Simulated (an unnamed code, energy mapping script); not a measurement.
## GdCd2: J from the energies of magnetic orders

Wanted: the magnetic order of GdCd2, its couplings and an estimate of its ordering temperature, by PBE+U (4.8 eV).

Method: PBE with U = 4.8 eV on Gd f, atomic projectors, atomic projectors, JTH files; plane waves, collinear spin, no spin–orbit coupling, in the unnamed code.

## (1) The starting structure

It takes space group P6/mmm (No. 191, hexagonal). Conventional cell: a = 4.965 Å, b = 4.965 Å, c = 3.481 Å, α = 90.00°, β = 90.00°, γ = 120.00°. Nearest to Gd lie 12 Cd at 3.35 Å and 2 Gd at 3.48 Å. Cd has 3 Cd at 2.87 Å and 6 Gd at 3.35 Å nearest. Farther neighbours are not listed.

The cell comes from a database of computed structures, and need not be the one that the compound takes in experiment.

A Hubbard U penalises fractional filling of the shell. It raises the cost of virtual hops to the neighbours, so couplings that rest on such hops usually weaken. Settings are also changed on purpose: atomic projectors, JTH files.

## (2) Seed run in the crystal's own cell

A corrected shell can settle in several orbital fillings. One parallel run, with an occupation width a fifth wider than the orders use, therefore is to supply the occupation matrices.

The input, input.yaml:

```yaml
crystal:
  lattice:
    - [4.964639605, 0.0, 0.0]
    - [-2.482319802, 4.299504018, 0.0]
    - [0.0, 0.0, 3.4808024]
  atoms:
    - { symbol: Gd, position: [0.0, 0.0, 0.0], spin: 7.0 }
    - { symbol: Cd, position: [0.666666667, 0.333333333, 0.5] }
    - { symbol: Cd, position: [0.333333333, 0.666666667, 0.5] }
magnetization:
  spin_polarized: true
kpoints:
  mp_grid: { grid: [9, 9, 11] }
hamiltonian:
  xc: pbe
  hubbard: { sites: [{ species: Gd, l: f, u_eff: 4.8 }], projectors: atomic }
  pseudopotentials: { kind: paw, source: jth }
scf:
  occupations: { method: fermi_dirac, width: 0.12 }
output:
  eigenvalues: true
```

The run is started by

```bash
$ dft run input.yaml --threads 4 --pin off --max-ram 8192MiB --backend cpu --events-out ev --progress --plain --runs-dir out
```

Output:

```text
Error: no pseudopotential record for Gd at <dir> Nothing was run.
  By this build's list the table `kind: paw`, `source: jth` of `hamiltonian.pseudopotentials` has no Gd in this build's library.
Fix: take Gd from another table that serves this run, or name a record of your own for Gd alone.
  `kind`, and `accuracy` or `source` (`level` with this project's own files alone, `core` of norm-conserving files with no table named), under `hamiltonian.pseudopotentials` apply to every element of the deck. For PBE this build's library has files of Gd, which may not all serve this run, under
    kind: paw      source: dft, or accuracy: standard or stringent (the limits of `source: dft`: that key's Limitations)
    kind: nc       accuracy: lanthanide_3plus (`lanthanide_3plus` for 3+ ions alone)
  To change Gd alone, name a record of the deck's `kind` under `hamiltonian.pseudopotentials.paw`, as `Gd: <path>` (`python -m dft.pseudopotential add <file.upf> <file.paw>` makes one from a UPF file).
  `python` is the interpreter of the environment that holds the engine's wheel, or a checkout's `.venv/bin/python`.
```

It took 0.04 s on 4 threads of Arm Neoverse N1, shared host; peak memory 0.065 GiB.

The input was rejected at the start.

The program's message: “Error: no pseudopotential record for Gd at <dir> Nothing was run.”

No matrices came of it, so the orders below start without them.

## (3) Order 1: parallel, cell A of 6 atoms

Each cell gets its own parallel run on the same mesh, so that most of the mesh error cancels in the differences.

input.yaml, the sections that differ from step 2:

```yaml
crystal:
  lattice:
    - [-4.964639605, 0.0, 0.0]
    - [-2.482319802, 4.299504018, 3.4808024]
    - [-2.482319802, 4.299504018, -3.4808024]
  atoms:
    - { symbol: Gd, position: [0.0, 0.0, 0.0], spin: 7.0 }
    - { symbol: Gd, position: [0.0, 0.5, 0.5], spin: 7.0 }
    - { symbol: Cd, position: [0.333333333, 0.416666666, 0.916666666] }
    - { symbol: Cd, position: [0.333333333, 0.916666667, 0.416666667] }
    - { symbol: Cd, position: [0.666666667, 0.583333333, 0.083333334] }
    - { symbol: Cd, position: [0.666666667, 0.083333334, 0.583333333] }
kpoints:
  mp_grid: { grid: [9, 9, 9] }
scf:
  occupations: { method: fermi_dirac, width: 0.1 }
# magnetization, hamiltonian, output: as in step 2
```

Output:

```text
Error: no pseudopotential record for Gd at <dir> Nothing was run.
  By this build's list the table `kind: paw`, `source: jth` of `hamiltonian.pseudopotentials` has no Gd in this build's library.
Fix: take Gd from another table that serves this run, or name a record of your own for Gd alone.
  `kind`, and `accuracy` or `source` (`level` with this project's own files alone, `core` of norm-conserving files with no table named), under `hamiltonian.pseudopotentials` apply to every element of the deck. For PBE this build's library has files of Gd, which may not all serve this run, under
    kind: paw      source: dft, or accuracy: standard or stringent (the limits of `source: dft`: that key's Limitations)
    kind: nc       accuracy: lanthanide_3plus (`lanthanide_3plus` for 3+ ions alone)
  To change Gd alone, name a record of the deck's `kind` under `hamiltonian.pseudopotentials.paw`, as `Gd: <path>` (`python -m dft.pseudopotential add <file.upf> <file.paw>` makes one from a UPF file).
  `python` is the interpreter of the environment that holds the engine's wheel, or a checkout's `.venv/bin/python`.
```

It took 0.04 s on 4 threads; peak memory 0.065 GiB.

The input was rejected at the start.

The program's message: “Error: no pseudopotential record for Gd at <dir> Nothing was run.”

## (4) Order 2: parallel, cell B of 6 atoms

A new cell needs its own zero of energy.

input.yaml, the sections that differ from step 3:

```yaml
crystal:
  lattice:
    - [0.0, 0.0, 3.4808024]
    - [4.964639605, 0.0, 0.0]
    - [1.0e-09, 8.599008036, 0.0]
  atoms:
    - { symbol: Gd, position: [0.0, 0.0, 0.0], spin: 7.0 }
    - { symbol: Gd, position: [0.0, 0.5, 0.5], spin: 7.0 }
    - { symbol: Cd, position: [0.5, 0.500000001, 0.166666666] }
    - { symbol: Cd, position: [0.5, 0.0, 0.666666667] }
    - { symbol: Cd, position: [0.5, 0.0, 0.333333334] }
    - { symbol: Cd, position: [0.5, 0.5, 0.833333333] }
kpoints:
  mp_grid: { grid: [11, 8, 5] }
# magnetization, hamiltonian, scf, output: as in step 3
```

Output:

```text
Error: no pseudopotential record for Gd at <dir> Nothing was run.
  By this build's list the table `kind: paw`, `source: jth` of `hamiltonian.pseudopotentials` has no Gd in this build's library.
Fix: take Gd from another table that serves this run, or name a record of your own for Gd alone.
  `kind`, and `accuracy` or `source` (`level` with this project's own files alone, `core` of norm-conserving files with no table named), under `hamiltonian.pseudopotentials` apply to every element of the deck. For PBE this build's library has files of Gd, which may not all serve this run, under
    kind: paw      source: dft, or accuracy: standard or stringent (the limits of `source: dft`: that key's Limitations)
    kind: nc       accuracy: lanthanide_3plus (`lanthanide_3plus` for 3+ ions alone)
  To change Gd alone, name a record of the deck's `kind` under `hamiltonian.pseudopotentials.paw`, as `Gd: <path>` (`python -m dft.pseudopotential add <file.upf> <file.paw>` makes one from a UPF file).
  `python` is the interpreter of the environment that holds the engine's wheel, or a checkout's `.venv/bin/python`.
```

Elapsed: 0.04 s, on 4 threads; peak memory 0.065 GiB.

The program refused the input before any cycle.

The program's message: “Error: no pseudopotential record for Gd at <dir> Nothing was run.”

## (5) Run 3 (parallel; cell C, 6 atoms)

A new cell needs its own zero of energy.

input.yaml, the sections that differ from step 4:

```yaml
crystal:
  lattice:
    - [4.964639605, 0.0, 0.0]
    - [-2.482319802, 4.299504018, 0.0]
    - [0.0, 0.0, 6.9616048]
  atoms:
    - { symbol: Gd, position: [0.0, 0.0, 0.0], spin: 7.0 }
    - { symbol: Gd, position: [0.0, 0.0, 0.5], spin: 7.0 }
    - { symbol: Cd, position: [0.666666667, 0.333333333, 0.25] }
    - { symbol: Cd, position: [0.666666667, 0.333333333, 0.75] }
    - { symbol: Cd, position: [0.333333333, 0.666666667, 0.25] }
    - { symbol: Cd, position: [0.333333333, 0.666666667, 0.75] }
kpoints:
  mp_grid: { grid: [9, 9, 6] }
# magnetization, hamiltonian, scf, output: as in step 4
```

Output:

```text
Error: no pseudopotential record for Gd at <dir> Nothing was run.
  By this build's list the table `kind: paw`, `source: jth` of `hamiltonian.pseudopotentials` has no Gd in this build's library.
Fix: take Gd from another table that serves this run, or name a record of your own for Gd alone.
  `kind`, and `accuracy` or `source` (`level` with this project's own files alone, `core` of norm-conserving files with no table named), under `hamiltonian.pseudopotentials` apply to every element of the deck. For PBE this build's library has files of Gd, which may not all serve this run, under
    kind: paw      source: dft, or accuracy: standard or stringent (the limits of `source: dft`: that key's Limitations)
    kind: nc       accuracy: lanthanide_3plus (`lanthanide_3plus` for 3+ ions alone)
  To change Gd alone, name a record of the deck's `kind` under `hamiltonian.pseudopotentials.paw`, as `Gd: <path>` (`python -m dft.pseudopotential add <file.upf> <file.paw>` makes one from a UPF file).
  `python` is the interpreter of the environment that holds the engine's wheel, or a checkout's `.venv/bin/python`.
```

Run time: 0.04 s. Hardware: 4 threads; peak memory 0.065 GiB.

The program refused the input before any cycle.

The program's message: “Error: no pseudopotential record for Gd at <dir> Nothing was run.”

## (6) Order 4: parallel, cell D of 9 atoms

The parallel order again, as the reference for this cell.

input.yaml, the sections that differ from step 5:

```yaml
crystal:
  lattice:
    - [4.964639605, 0.0, 0.0]
    - [2.482319802, -4.299504018, -3.4808024]
    - [2.482319803, 4.299504018, -6.9616048]
  atoms:
    - { symbol: Gd, position: [0.0, 0.0, 0.0], spin: 7.0 }
    - { symbol: Gd, position: [0.333333333, 0.666666667, 0.666666667], spin: 7.0 }
    - { symbol: Gd, position: [0.666666667, 0.333333333, 0.333333333], spin: 7.0 }
    - { symbol: Cd, position: [0.722222223, 0.611111111, 0.944444444] }
    - { symbol: Cd, position: [0.055555556, 0.277777778, 0.611111111] }
    - { symbol: Cd, position: [0.388888889, 0.944444445, 0.277777778] }
    - { symbol: Cd, position: [0.277777777, 0.388888889, 0.055555556] }
    - { symbol: Cd, position: [0.611111111, 0.055555555, 0.722222222] }
    - { symbol: Cd, position: [0.944444444, 0.722222222, 0.388888889] }
kpoints:
  mp_grid: { grid: [9, 9, 9] }
# magnetization, hamiltonian, scf, output: as in step 5
```

Output:

```text
Error: no pseudopotential record for Gd at <dir> Nothing was run.
  By this build's list the table `kind: paw`, `source: jth` of `hamiltonian.pseudopotentials` has no Gd in this build's library.
Fix: take Gd from another table that serves this run, or name a record of your own for Gd alone.
  `kind`, and `accuracy` or `source` (`level` with this project's own files alone, `core` of norm-conserving files with no table named), under `hamiltonian.pseudopotentials` apply to every element of the deck. For PBE this build's library has files of Gd, which may not all serve this run, under
    kind: paw      source: dft, or accuracy: standard or stringent (the limits of `source: dft`: that key's Limitations)
    kind: nc       accuracy: lanthanide_3plus (`lanthanide_3plus` for 3+ ions alone)
  To change Gd alone, name a record of the deck's `kind` under `hamiltonian.pseudopotentials.paw`, as `Gd: <path>` (`python -m dft.pseudopotential add <file.upf> <file.paw>` makes one from a UPF file).
  `python` is the interpreter of the environment that holds the engine's wheel, or a checkout's `.venv/bin/python`.
```

Run time: 0.04 s. Hardware: 4 threads; peak memory 0.065 GiB.

The program refused the input before any cycle.

The program's message: “Error: no pseudopotential record for Gd at <dir> Nothing was run.”

## (7) Run 5 (parallel; cell E, 9 atoms)

A new cell needs its own zero of energy.

input.yaml, the sections that differ from step 6:

```yaml
crystal:
  lattice:
    - [4.964639605, 0.0, 3.4808024]
    - [-2.482319802, 4.299504018, 3.4808024]
    - [-2.482319803, -4.299504018, 3.4808024]
  atoms:
    - { symbol: Gd, position: [0.0, 0.0, 0.0], spin: 7.0 }
    - { symbol: Gd, position: [0.333333333, 0.333333333, 0.333333333], spin: 7.0 }
    - { symbol: Gd, position: [0.666666667, 0.666666667, 0.666666667], spin: 7.0 }
    - { symbol: Cd, position: [0.5, 0.166666666, 0.833333333] }
    - { symbol: Cd, position: [0.833333334, 0.5, 0.166666667] }
    - { symbol: Cd, position: [0.166666667, 0.833333333, 0.5] }
    - { symbol: Cd, position: [0.166666666, 0.5, 0.833333333] }
    - { symbol: Cd, position: [0.5, 0.833333334, 0.166666667] }
    - { symbol: Cd, position: [0.833333333, 0.166666667, 0.5] }
kpoints:
  mp_grid: { grid: [7, 7, 7] }
# magnetization, hamiltonian, scf, output: as in step 6
```

Output:

```text
Error: no pseudopotential record for Gd at <dir> Nothing was run.
  By this build's list the table `kind: paw`, `source: jth` of `hamiltonian.pseudopotentials` has no Gd in this build's library.
Fix: take Gd from another table that serves this run, or name a record of your own for Gd alone.
  `kind`, and `accuracy` or `source` (`level` with this project's own files alone, `core` of norm-conserving files with no table named), under `hamiltonian.pseudopotentials` apply to every element of the deck. For PBE this build's library has files of Gd, which may not all serve this run, under
    kind: paw      source: dft, or accuracy: standard or stringent (the limits of `source: dft`: that key's Limitations)
    kind: nc       accuracy: lanthanide_3plus (`lanthanide_3plus` for 3+ ions alone)
  To change Gd alone, name a record of the deck's `kind` under `hamiltonian.pseudopotentials.paw`, as `Gd: <path>` (`python -m dft.pseudopotential add <file.upf> <file.paw>` makes one from a UPF file).
  `python` is the interpreter of the environment that holds the engine's wheel, or a checkout's `.venv/bin/python`.
```

Wall time 0.04 s (4 threads); peak memory 0.065 GiB.

The input was rejected at the start.

The program's message: “Error: no pseudopotential record for Gd at <dir> Nothing was run.”

## (8) Mapping onto a Heisenberg model

Each energy difference is a sum of couplings weighted by the pairs that the order reverses. A few near shells are fitted to the differences by least squares. Energies are those extrapolated to zero occupation width, not the free energies F.

No pair of orders in one cell converged with its signs kept, so no coupling can be fitted.

## (9) Results

```
couplings : not obtained
```

The program refused these inputs, so nothing was computed.

[Logs and program files are shortened in this print: banners, set-up blocks, solver, clock and traceback lines can be left out without a mark of their own.]

[Logs are printed without paths, hosts, clocks, repeated set-up lines and the standing remarks that a program may print on its own settings, such as how far it seeks lower states.]

[Hosts, paths, dates, database ids (printed as entryN), source tags and the programs' standing remarks are cut or masked in the printed files.]

[Where a cell is said to come from a database of computed structures, the database is the Materials Project.]
